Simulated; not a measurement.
## What Ca3GeO (Pm-3m) distorts into

Which phase does Ca3GeO (Pm-3m) fall into along its unstable mode, and how much energy does it gain?

Method: DFT PBEsol, scalar-relativistic, plane waves, PAW; PAW set soft_1.

### 1. Set-up

Symmetry: Pm-3m, No. 221, cubic system. The conventional cell has a = 4.670 Å, b = 4.670 Å, c = 4.670 Å, α = 90.00°, β = 90.00°, γ = 90.00°. Ca has 2 O at 2.33 Å nearest. Ge has 12 Ca at 3.30 Å nearest. Nearest to O lie 6 Ca at 2.33 Å. Farther neighbours and most contacts between anions are not listed.

### 2. Phonons on a q mesh

The cell comes from relaxations at this level that are not shown. Stability and thermal properties need the whole zone. Linear response on a 4×4×4 q mesh gives force constants as far as a supercell of that size would.

input.yaml

```yaml
crystal:
  lattice:
    - [4.6696542731, 0.0, 0.0]
    - [0.0, 4.6696542731, 0.0]
    - [0.0, 0.0, 4.6696542731]
  atoms:
    - { symbol: Ca, position: [0.5, 0.5, 0.0] }
    - { symbol: Ca, position: [0.0, 0.5, 0.5] }
    - { symbol: Ca, position: [0.5, 0.0, 0.5] }
    - { symbol: Ge, position: [0.0, 0.0, 0.0] }
    - { symbol: O, position: [0.5, 0.5, 0.5] }
kpoints:
  mp_grid: { grid: [8, 8, 8] }
hamiltonian:
  xc: pbesol
  pseudopotentials: { kind: paw, paw: { folder: soft_1 }, xc_functional: pbe }
scf:
  occupations: { method: methfessel_paxton, width: 0.2 }
output:
  eigenvalues: true
phonons:
  method: dfpt
  qmesh: [4, 4, 4]
  temperatures: { t_max: 1000, t_step: 50 }
  qpath:
    path:
      - [[0.0, 0.0, 0.0], [0.0, 0.5, 0.0], [0.5, 0.5, 0.0], [0.0, 0.0, 0.0], [0.5, 0.5, 0.5], [0.0, 0.5, 0.0]]
      - [[0.5, 0.5, 0.5], [0.5, 0.5, 0.0]]
    npoints: 10
```

The run is started by

```sh
$ dft run input.yaml --threads 4 --pin off --max-ram 10240MiB --backend cpu --events-out ev --progress --plain --runs-dir out
```

Numbers of over 12 decimals in the logs are rounded to 6 here.

Log:

```text
Engine: dft, x86_64-unknown-linux-gnu
Pseudopotentials: kind: paw
Pseudopotential: Ca, paw, valence charge 10, recommended cutoff 420 eV (normal), soft_1/Ca.paw
Pseudopotential: Ge, paw, valence charge 14, recommended cutoff 420 eV (normal), soft_1/Ge.paw
Pseudopotential: O, paw, valence charge 6, recommended cutoff 420 eV (normal), soft_1/O.paw
Functional definition: PBEsol
  exchange = pbesol_x
  correlation = pbesol_c
Crystal: 5 atoms, lattice volume = 101.825 Å³
Basis set: ecut = 420 eV, 1935 PW (Γ), exchange–correlation on 64×64×64 points (8 copies of the dense FFT grid, shifted against one another)
Bands: 30, of which v1, the nominal top of the filled ones, is band 25 counted from 1 (24 counted from 0)
Symmetry: 48 space group operations
k-points: 35 of 512
Non-local potential: Ca, projectors of the file, l = 0: 3, l = 1: 2, l = 2: 2
Non-local potential: Ge, projectors of the file, l = 0: 2, l = 1: 2, l = 2: 3, l = 3: 1
Non-local potential: O, projectors of the file, l = 0: 2, l = 1: 2, l = 2: 1
PAW form: soft (Blöchl's): semilocal exchange-correlation on the pseudo side does not see the compensation charge
PAW frozen core: Ca, regenerated for the run's functional, and the local potential with it (the file was generated under x = pbe(κ = 0.804, μ = 0.219515), c = pbe(β = 0.066725))
PAW frozen core: Ge, regenerated for the run's functional, and the local potential with it (the file was generated under x = pbe(κ = 0.804, μ = 0.219515), c = pbe(β = 0.066725))
PAW frozen core: O, regenerated for the run's functional, and the local potential with it (the file was generated under x = pbe(κ = 0.804, μ = 0.219515), c = pbe(β = 0.066725))
PAW one-centre angular grid: Ca, 110 points (default); XC on 64 Gauss nodes
PAW one-centre angular grid: Ge, 590 points (default); XC on 64 Gauss nodes
PAW one-centre angular grid: O, 110 points (default); XC on 64 Gauss nodes
Initial density: superposition of atomic densities (chi_scale 0.1, normalization cell, long waves kept (reshape's long-wave potential 0.00 eV rms))
Initial wavefunctions: pseudopotential atomic-orbital guess
Functional: x = pbesol(κ = 0.804, μ = 0.123457), c = pbesol(β = 0.046)
SCF iter   1: F=—  HF=-10203.675412 eV  |F-HF|=—  |Δ(HF+E_count)|=         —  Δρ=1.10e-1  dr2=1.30e1  ethr=3.10e-3  ⟨swp⟩=8.5  Hψ=11267  notcnv=0
automatic band count: the SCF goes on with 35 bands, as 30 were too few: they end inside the smearing window of the response
preconditioner: auto → Resta (q_TF=auto, 2.423 Å⁻¹)  ε∞=2.7  [insulator: Δε(μ)=0.201 eV  Ē_g=18.471 eV  σ=0.200 eV  W_gap=0.63  n_scr=26 (ndim 8)  ℏωp=24.4 eV  f_vac=0.000  D(μ)=0.30/eV (n_scr^D=0)  ε∞_Penn≈2.7]
SCF iter   2: F=—  HF=-10201.218471 eV  |F-HF|=—  |Δ(HF+E_count)|=    2.46e0  S|Δr|=    0.00e0  Δρ=2.03e-2  dr2=6.14e-1  ethr=3.10e-3  ⟨swp⟩=3.0  Hψ=2687  notcnv=0  defer=132
preconditioner: auto → Kerker (q_TF=auto, 2.423 Å⁻¹)  [metal: Δε(μ)=0.075 eV  Ē_g=19.206 eV  σ=0.200 eV  W_gap=0.31  n_scr=26 (ndim 8)  ℏωp=24.4 eV  f_vac=0.000  D(μ)=0.13/eV (n_scr^D=0)]
SCF iter   3: F=—  HF=-10201.190144 eV  |F-HF|=—  |Δ(HF+E_count)|=   2.83e-2  S|Δr|=    0.00e0  Δρ=1.06e-2  dr2=2.03e-1  ethr=1.23e-3  ⟨swp⟩=2.0  Hψ=1884  notcnv=0  defer=140
SCF iter   4: F=—  HF=-10201.179658 eV  |F-HF|=—  |Δ(HF+E_count)|=   1.05e-2  S|Δr|=    0.00e0  Δρ=4.30e-3  dr2=4.48e-2  ethr=4.06e-4  ⟨swp⟩=2.1  Hψ=1840  notcnv=0  defer=140
SCF iter   5: F=—  HF=-10201.161138 eV  |F-HF|=—  |Δ(HF+E_count)|=   1.85e-2  S|Δr|=    0.00e0  Δρ=1.99e-3  dr2=8.44e-3  ethr=8.96e-5  ⟨swp⟩=2.1  Hψ=2292  notcnv=0  defer=135
SCF iter   6: F=—  HF=-10201.159504 eV  |F-HF|=—  |Δ(HF+E_count)|=   1.63e-3  S|Δr|=    0.00e0  Δρ=6.07e-4  dr2=7.27e-4  ethr=1.69e-5  ⟨swp⟩=2.0  Hψ=1859  notcnv=0  defer=135
SCF iter   7: F=—  HF=-10201.159332 eV  |F-HF|=—  |Δ(HF+E_count)|=   1.72e-4  S|Δr|=    0.00e0  Δρ=2.67e-4  dr2=1.16e-4  ethr=1.45e-6  ⟨swp⟩=2.9  Hψ=1929  notcnv=0  defer=135
SCF iter   8: F=—  HF=-10201.159310 eV  |F-HF|=—  |Δ(HF+E_count)|=   2.20e-5  S|Δr|=    0.00e0  Δρ=4.37e-5  dr2=2.58e-6  ethr=2.31e-7  ⟨swp⟩=2.0  Hψ=1350  notcnv=0  defer=135
SCF iter   9: F=—  HF=-10201.159311 eV  |F-HF|=—  |Δ(HF+E_count)|=   1.97e-6  S|Δr|=    0.00e0  Δρ=9.35e-6  dr2=8.13e-8  ethr=5.16e-9  ⟨swp⟩=2.0  Hψ=1862  notcnv=0  defer=135
SCF iter  10: F=—  HF=-10201.159311 eV  |F-HF|=—  |Δ(HF+E_count)|=   6.21e-8  S|Δr|=    0.00e0  Δρ=2.26e-6  dr2=5.56e-9  ethr=1.63e-10  ⟨swp⟩=2.0  Hψ=1860  notcnv=0  defer=135
[...]
SCF 1 converged in 13 iterations: F = -10201.159311 eV  dr2 = 3.53e-12
  greatest PAW one-centre occupation: 0.998 electrons in one spin orbital (limit 2), on the Ge atom at site 3 (counted from 0), in its partial waves of l = 2
Initial density: read from a saved state, or passed on in memory by an earlier SCF of this step, an earlier step, the calling program or the single point that the run made first
[...]
SCF iter   1: F=—  HF=-10201.159311 eV  |F-HF|=—  |Δ(HF+E_count)|=         —  Δρ=4.37e-7  dr2=1.02e-10  ethr=3.32e-7  ⟨swp⟩=3.1  Hψ=7588  notcnv=0
eigensolver tolerance schedule: the retry pair's looser diagonalisation over-reported the residual by 1634701.46 of it (diagonalisation noise at an unbounded share of the residual, at the tolerance the schedule requests for it); recorded, not acted on — ethr = c·dr2/N_el stays at c = 1.0e-1
preconditioner: auto → Kerker (q_TF=auto, 2.423 Å⁻¹)  [metal: Δε(μ)=0.102 eV  Ē_g=18.381 eV  σ=0.200 eV  W_gap=0.41  n_scr=26 (ndim 8)  ℏωp=24.4 eV  f_vac=0.000  D(μ)=0.12/eV (n_scr^D=0)]
SCF iter   2: F=—  HF=-10201.159311 eV  |F-HF|=—  |Δ(HF+E_count)|=   3.17e-8  S|Δr|=    0.00e0  Δρ=2.00e-7  dr2=2.37e-11  ethr=1.00e-12  ⟨swp⟩=4.1  Hψ=2986  notcnv=0
SCF iter   3: F=—  HF=-10201.159311 eV  |F-HF|=—  |Δ(HF+E_count)|=  3.64e-12  S|Δr|=    0.00e0  Δρ=1.31e-7  dr2=1.04e-11  ethr=1.00e-12  ⟨swp⟩=2.0  Hψ=2064  notcnv=0
SCF iter   4: F=-10201.159311 eV  HF=-10201.159311 eV  |F-HF|=0.00e0  |Δ(HF+E_count)|=  3.64e-12  S|Δr|=    0.00e0  Δρ=7.56e-8  dr2=4.01e-12  ethr=1.00e-12  ⟨swp⟩=2.0  Hψ=2059  notcnv=0
SCF 2 converged in 4 iterations: F = -10201.159311 eV  dr2 = 4.01e-12
k-points: 75 of 512 (irreducible under 8 space group operations, time reversal used)
iter 1 solved again at ethr=1.94e-7 eV; its pass at ethr=3.10e-3 eV (dr2=9.71e-5 eV) is discarded
SCF iter   1: F=—  HF=-10201.159199 eV  |F-HF|=—  |Δ(HF+E_count)|=         —  Δρ=6.61e-6  dr2=5.21e-8  ethr=1.94e-7  ⟨swp⟩=3.0  Hψ=13769  notcnv=0  defer=218
[...]
SCF 3 converged in 5 iterations: F = -10201.159198 eV  dr2 = 2.85e-11
NSCF: frozen V_eff on 20 k-points
NSCF: frozen V_eff on 35 k-points
[...]
DFPT response loops at q = (0, 0, 0) (fractional): preconditioner auto → Kerker (q_TF=auto, 2.423 Å⁻¹) (partly filled bands, converged f_vac=0.000); β = 1.00, the filter's whole step (`scf.mixing.beta` (0.50) is not read by the response loops under this deck's `scf.mixing.preconditioner`; to damp them name `kerker` or `kerker_dos`, under which they read `scf.mixing.beta`, and type it under 1.00, their step now; both keys bind the ground state too); Broyden in place of MSR1
NSCF: frozen V_eff on 400 k-points
DFPT response loops at q = (0, 0, 0.25) (fractional): mixed as the last ones told, above
NSCF: frozen V_eff on 250 k-points
DFPT response loops at q = (0, 0, -0.5) (fractional): mixed as the last ones told, above
NSCF: frozen V_eff on 640 k-points
DFPT response loops at q = (0, 0.25, 0.25) (fractional): mixed as the last ones told, above
NSCF: frozen V_eff on 400 k-points
DFPT response loops at q = (0, 0.25, -0.5) (fractional): mixed as the last ones told, above
NSCF: frozen V_eff on 250 k-points
DFPT response loops at q = (0, -0.5, -0.5) (fractional): mixed as the last ones told, above
NSCF: frozen V_eff on 1024 k-points
DFPT response loops at q = (0.25, 0.25, 0.25) (fractional): mixed as the last ones told, above
NSCF: frozen V_eff on 640 k-points
DFPT response loops at q = (0.25, 0.25, -0.5) (fractional): mixed as the last ones told, above
NSCF: frozen V_eff on 400 k-points
DFPT response loops at q = (0.25, -0.5, -0.5) (fractional): mixed as the last ones told, above
NSCF: frozen V_eff on 250 k-points
DFPT response loops at q = (-0.5, -0.5, -0.5) (fractional): mixed as the last ones told, above
SCF converged after 13 iterations
Stability not checked: this state was not tested for a lower state beside it, because cold or Methfessel-Paxton smearing, or corrected tetrahedra, fill the levels in a way that the test cannot read (fill_not_monotonic; see scf.lower_state_search)
Free energy (F): -10201.159311 eV
Harris-Foulkes:  -10201.159311 eV  (|F-HF|=7.28e-12)
Internal energy: -10201.159784 eV  (E = F + TS)
E sigma→0 (E₀):  -10201.159429 eV
Entropy (-TS):   0.000472 eV (0.094 meV/atom)
Fermi energy:    9.374979 eV
Step filling:    the computed levels leave a gap of 0.0000 eV = 0.0 smearing widths at the electron count; against every level under it full and every level over it empty, smearing changes F+E_penalty+E_count by -0.113 meV and its σ→0 estimate by -0.231 meV
--- Per-component energies (eV) ---
  E_band       = -503.144038
  E_kinetic    = 1028.358168
  E_local      = -4528.728210  (includes V_loc(G=0)·N_el)
  E_nonlocal   = 545.251466
  E_hartree    = 1818.990464
  E_xc         = -524.295003
  E_vxc        = -633.611357  (∫ρ·V_xc dr)
  E_paw        = -4660.432163  (= ΣΔE_a)
  E_vpaw       = -552.395833  (= ΣTr[D̂ρ^β])
  E_aug_tail   = 0.000769  (compensation charges beyond the density's cutoff)
  E_ewald      = -3881.614884
  E_core_change = 1.309609  (= ΣΔE_core)
  E_smearing   = 0.000472  (= −TS)
  E_closure    = 0.000000  (closes the sum)
  Σ components = -10201.159311   (vs F -10201.159311, Δ=0.00e0)
--- Band table (eV; the first three rows and the last of 35) ---
  k-point 0: bands = [... 21 lower, 5.0709, 9.3451, 9.3451, 9.4470, 9.4470, 9.4470, 10.0272, 10.0272, ... 6 higher]
  k-point 1: bands = [... 21 lower, 5.0494, 8.3318, 9.1401, 9.1401, 9.4712, 9.9942, 10.0835, 10.4577, ... 6 higher]
  k-point 2: bands = [... 21 lower, 4.9994, 7.2702, 8.7809, 8.7809, 9.8215, 10.2373, 10.4750, 11.1779, ... 6 higher]
  k-point 34: bands = [... 21 lower, 3.6313, 7.8881, 7.8881, 7.8881, 10.5005, 10.5005, 10.5005, 12.1553, ... 6 higher]
--- Phonons (Γ-DFPT): 4 representative perturbations + reference (Σ response iterations 12) ---
  ASR residual: 2.853e-4 → 0.000e0 eV/Å²; symmetrization residual: 6.030e-6 eV/Å²
  ASR residual per site (eV/Å²): 2.85e-4 2.85e-4 2.85e-4 8.39e-6 1.72e-4
  Γ frequencies (cm⁻¹): 0.00 0.00 0.00 109.05 109.05 109.05 133.11 133.11 133.11 262.45 262.45 262.45 342.46 342.46 342.46
--- Phonons (arbitrary-q DFPT): 10 irreducible q on the 4×4×4 mesh ---
  q = [0.0000, 0.0000, 0.0000] (star 1, of the zone-centre solve; hermiticity 1.33e-6, symmetrization 1.98e-12): -0.00 0.00 0.00 109.05 109.05 109.05 133.11 133.11 133.11 262.45 262.45 262.45 342.46 342.46 342.46
  q = [0.0000, 0.0000, 0.2500] (star 6, 9 solved perturbations in 1560 linear systems a pass and spin channel, the states on 200 of 512 k-point pairs; hermiticity 1.03e-6, symmetrization 2.05e-12): 63.67 63.67 96.91 112.66 112.66 134.37 140.53 140.53 166.39 254.69 254.69 273.01 344.42 344.42 403.63
  q = [0.0000, 0.0000, -0.5000] (star 3, 9 solved perturbations in 975 linear systems a pass and spin channel, the states on 125 of 512 k-point pairs; hermiticity 5.71e-7, symmetrization 1.75e-8): 99.06 99.06 99.17 99.17 128.39 134.74 153.15 153.15 188.32 244.91 244.91 276.00 346.18 346.18 422.61
  q = [0.0000, 0.2500, 0.2500] (star 12, 9 solved perturbations in 2460 linear systems a pass and spin channel, the states on 320 of 512 k-point pairs; hermiticity 4.61e-7, symmetrization 1.72e-13): 75.13 84.90 110.90 111.77 118.92 130.46 141.08 142.04 195.99 238.45 244.63 293.14 344.91 359.91 393.50
  q = [0.0000, 0.2500, -0.5000] (star 12, 15 solved perturbations on 200 of 512 k-point pairs; hermiticity 8.55e-7, symmetrization 3.49e-8): 74.60 100.76 112.98 119.61 120.53 127.93 150.18 150.55 221.65 223.82 231.26 306.18 345.33 367.27 397.80
  q = [0.0000, -0.5000, -0.5000] (star 3, 9 solved perturbations in 975 linear systems a pass and spin channel, the states on 125 of 512 k-point pairs; hermiticity 3.37e-7, symmetrization 1.16e-7): -29.41 102.38 118.00 118.00 146.72 146.72 147.87 147.87 204.08 210.51 244.47 336.42 344.56 380.35 380.35
  q = [0.2500, 0.2500, 0.2500] (star 8, 4 solved perturbations in 1376 linear systems a pass and spin channel, the states on 512 of 512 k-point pairs; hermiticity 5.21e-7, symmetrization 3.63e-12): 76.74 76.74 92.62 114.49 114.49 116.99 175.13 175.13 191.80 233.60 233.60 304.48 362.11 362.11 390.42
  q = [0.2500, 0.2500, -0.5000] (star 12, 9 solved perturbations in 2460 linear systems a pass and spin channel, the states on 320 of 512 k-point pairs; hermiticity 5.86e-7, symmetrization 1.52e-7): 67.46 79.69 85.20 111.25 112.96 119.40 170.83 197.77 215.52 219.26 224.65 313.31 364.61 379.93 389.56
  q = [0.2500, -0.5000, -0.5000] (star 6, 9 solved perturbations in 1560 linear systems a pass and spin channel, the states on 200 of 512 k-point pairs; hermiticity 6.85e-7, symmetrization 1.02e-7): -34.74 71.90 71.90 111.10 117.39 117.39 198.44 198.44 204.23 214.56 228.08 332.15 383.57 383.57 383.90
  q = [-0.5000, -0.5000, -0.5000] (star 1, 4 solved perturbations in 350 linear systems a pass and spin channel, the states on 125 of 512 k-point pairs; hermiticity 1.37e-8, symmetrization 2.45e-9): -40.30 -40.30 -40.30 116.48 116.48 116.48 204.49 204.49 216.97 216.97 216.97 369.69 387.52 387.52 387.52
  sum rule: each row above includes the acoustic sum rule's correction from the zone centre's row sums; it moved no ω² by more than (1.71 cm⁻¹)²
  mesh force constants: q→R imaginary residual 5.84e-19; ASR residual 2.853e-4 → 0.000e0 eV/Å²; symmetrization residual 5.329e-15 eV/Å²
  interpolated dispersion: 62 rows × 15 modes
  density of states and harmonic sums: on the 16×16×16 q-mesh, interpolated from the force constants of a 4×4×4 supercell (no non-analytic term)
  largest difference from the sums on the solved wave vectors: F 4.38e-2 eV, S 5.49e-5 and C_V 1.19e-5 eV/K
  zero-point energy: 0.186386 eV/cell   skipped modes (ω ≤ 0): 36, of them read as no rigid motion or as one in doubt: 33 (1.055e-1 modes/cell left out, lowest -40.30 cm⁻¹)   left out of the sums: 7.08e-3 of the cell's modes: C_V's classical limit lies that fraction below 3 k_B per atom; for a crystal, a wire or a layer, F and S can be off by more, and a phonons.interpolated_qmesh denser along its periods is the remedy for the sampling
```

Elapsed: 13 min, on 4 threads of Intel Xeon Platinum 8488C (Sapphire Rapids), shared host; peak memory 3.9 GiB; 48 min of CPU time.

The column dr2 measures how far the density is from self-consistency, as an energy; F and HF (Harris–Foulkes) agree once it is small.

This step gave:

```
volume per atom                                         : 20.36 Å³
gap on the k-mesh                                       : 0 eV
sum-rule residual before enforcement                    : 2.85e-4 eV/Å²
lowest frequency on the path                            : -40.30 cm⁻¹
point group                                             : m-3m
highest frequency on the path or at a solved wavevector : 422.8 cm⁻¹
highest optical mode at the zone centre (no LO-TO term) : 342.5 cm⁻¹
lowest optical zone-centre mode                         : 109.0 cm⁻¹
lowest mode on the q mesh (acoustic modes at Γ apart)   : -40.3 cm⁻¹
```

Frequencies (cm⁻¹) solved at each irreducible wavevector; negative means imaginary. Frequencies by wavevector, by row:

```tsv
q in reciprocal lattice units	star	mode 1	mode 2	mode 3	mode 4	mode 13	mode 14	mode 15
0 0 0	1	0	0	0	109	342.5	342.5	342.5
0 0 0.25	6	63.7	63.7	96.9	112.7	344.4	344.4	403.6
0 0 -0.5	3	99.1	99.1	99.2	99.2	346.2	346.2	422.6
0 0.25 0.25	12	75.1	84.9	110.9	111.8	344.9	359.9	393.5
0 0.25 -0.5	12	74.6	100.8	113	119.6	345.3	367.3	397.8
0 -0.5 -0.5	3	-29.4	102.4	118	118	344.6	380.4	380.4
0.25 0.25 0.25	8	76.7	76.7	92.6	114.5	362.1	362.1	390.4
0.25 0.25 -0.5	12	67.5	79.7	85.2	111.2	364.6	379.9	389.6
0.25 -0.5 -0.5	6	-34.7	71.9	71.9	111.1	383.6	383.6	383.9
-0.5 -0.5 -0.5	1	-40.3	-40.3	-40.3	116.5	387.5	387.5	387.5
```

Interpolated from a 4×4×4 q mesh. The phonon branches at the labelled points (cm⁻¹):

```tsv
point	branch 1	branch 2	branch 3	branch 4	branch 12	branch 13	branch 14	branch 15
Γ	0	0	0	109	262	342	342	342
halfway	64	64	97	113	273	344	344	404
X	99	99	99	99	276	346	346	423
halfway	75	101	113	120	306	345	367	398
M	-29	102	118	118	336	345	380	380
halfway	75	85	111	112	293	345	360	394
Γ	0	0	0	109	262	342	342	342
halfway	77	77	93	114	304	362	362	390
R	-40	-40	-40	116	370	388	388	388
halfway	68	80	85	111	313	365	380	390
X	99	99	99	99	276	346	346	423
jump to R	-40	-40	-40	116	370	388	388	388
halfway	-35	72	72	111	332	384	384	384
M	-29	102	118	118	336	345	380	380
```

Symmetry leaves 10 wavevectors to solve. The lowest mode among them, the acoustic zeros apart, lies at q = (-0.5, -0.5, -0.5) and is imaginary, 40.3i cm⁻¹, so the energy falls along it.

### 3. The mode frozen in, largest atomic shift 0 Å

The mode followed lies at q = (-0.5, -0.5, -0.5) with frequency 40.3i cm⁻¹ and is 3-fold degenerate, the softest among the wavevectors solved. At small amplitude the distorted cell has space group no. 140 by a symmetry search on the positions. The undistorted cell that holds it gives the zero of energy on the same k mesh.

System of this step: Ca3GeO. It takes space group Pm-3m (No. 221, cubic). Conventional cell: a = 4.670 Å, b = 4.670 Å, c = 4.670 Å, α = 90.00°, β = 90.00°, γ = 90.00°. Nearest to Ca lie 2 O at 2.33 Å. Nearest to Ge lie 12 Ca at 3.30 Å. Nearest to O lie 6 Ca at 2.33 Å. Farther neighbours and most contacts between anions are not listed.

input.yaml, the sections that differ from step 2:

```yaml
crystal:
  lattice:
    - [4.6696542731, 4.6696542731, 0.0]
    - [4.6696542731, 0.0, 4.6696542731]
    - [4.6696542731, 0.0, -4.6696542731]
  atoms:
    - { symbol: Ca, position: [0.5, 0.0, 0.0] }
    - { symbol: Ca, position: [0.5, 0.5, 0.5] }
    - { symbol: Ca, position: [0.5, 0.0, 0.5] }
    - { symbol: Ca, position: [0.5, 0.5, 0.0] }
    - { symbol: Ca, position: [0.0, 0.5, 0.0] }
    - { symbol: Ca, position: [0.0, 0.0, 0.5] }
    - { symbol: Ge, position: [0.0, 0.0, 0.0] }
    - { symbol: Ge, position: [0.0, 0.5, 0.5] }
    - { symbol: O, position: [0.5, 0.25, 0.75] }
    - { symbol: O, position: [0.5, 0.75, 0.25] }
output:
  forces: true
  stress: true
  eigenvalues: true
# kpoints, hamiltonian, scf: as in step 2
# phonons: removed
```

Log:

```text
[...]
Crystal: 10 atoms, lattice volume = 203.650 Å³
Basis set: ecut = 420 eV, 3943 PW (Γ), exchange–correlation on 90×90×90 points (8 copies of the dense FFT grid, shifted against one another)
Bands: 60, of which v1, the nominal top of the filled ones, is band 50 counted from 1 (49 counted from 0)
Symmetry: 96 space group operations
[...]
k-points: 29 of 512
[...]
k-point 0: bands = [... 46 lower, 7.8877, 9.3453, 9.3453, 9.4462, 9.4462, 9.4462, 10.0270, 10.0270, ... 6 higher]
  k-point 1: bands = [... 46 lower, 7.8615, 8.8423, 8.8640, 8.8640, 9.8386, 9.8386, 10.2683, 10.2683, ... 6 higher]
  k-point 2: bands = [... 46 lower, 7.8153, 8.0750, 8.4208, 8.4208, 10.1030, 10.1030, 10.6140, 10.8567, ... 6 higher]
  k-point 28: bands = [... 46 lower, 7.6964, 7.6964, 8.3911, 8.3911, 10.9347, 10.9347, 11.0437, 11.0437, ... 6 higher]
[key lines of the parts left out:]
SCF converged after 10 iterations
Free energy (F): -20402.326729 eV
Fermi energy:    9.378989 eV
P = ⅓ Tr σ = 0.0031 GPa (0.031 kbar)
```

Elapsed: 5.1 s, on 4 threads; peak memory 0.76 GiB.

Numbers from this step:

| Property | Result |
| --- | --- |
| pressure | 0.003102 GPa |
| energy from the undistorted cell | 0 meV/atom |

The run ends at a pressure of 0.00 GPa.

(Part 1 of 3 ends here.)

[Logs are printed without paths, hosts, clocks, repeated set-up lines and the standing remarks that a program may print on its own settings, such as how far it seeks lower states.]

[Hosts, paths, dates, database ids (printed as entryN), source tags and the programs' standing remarks are cut or masked in the printed files.]
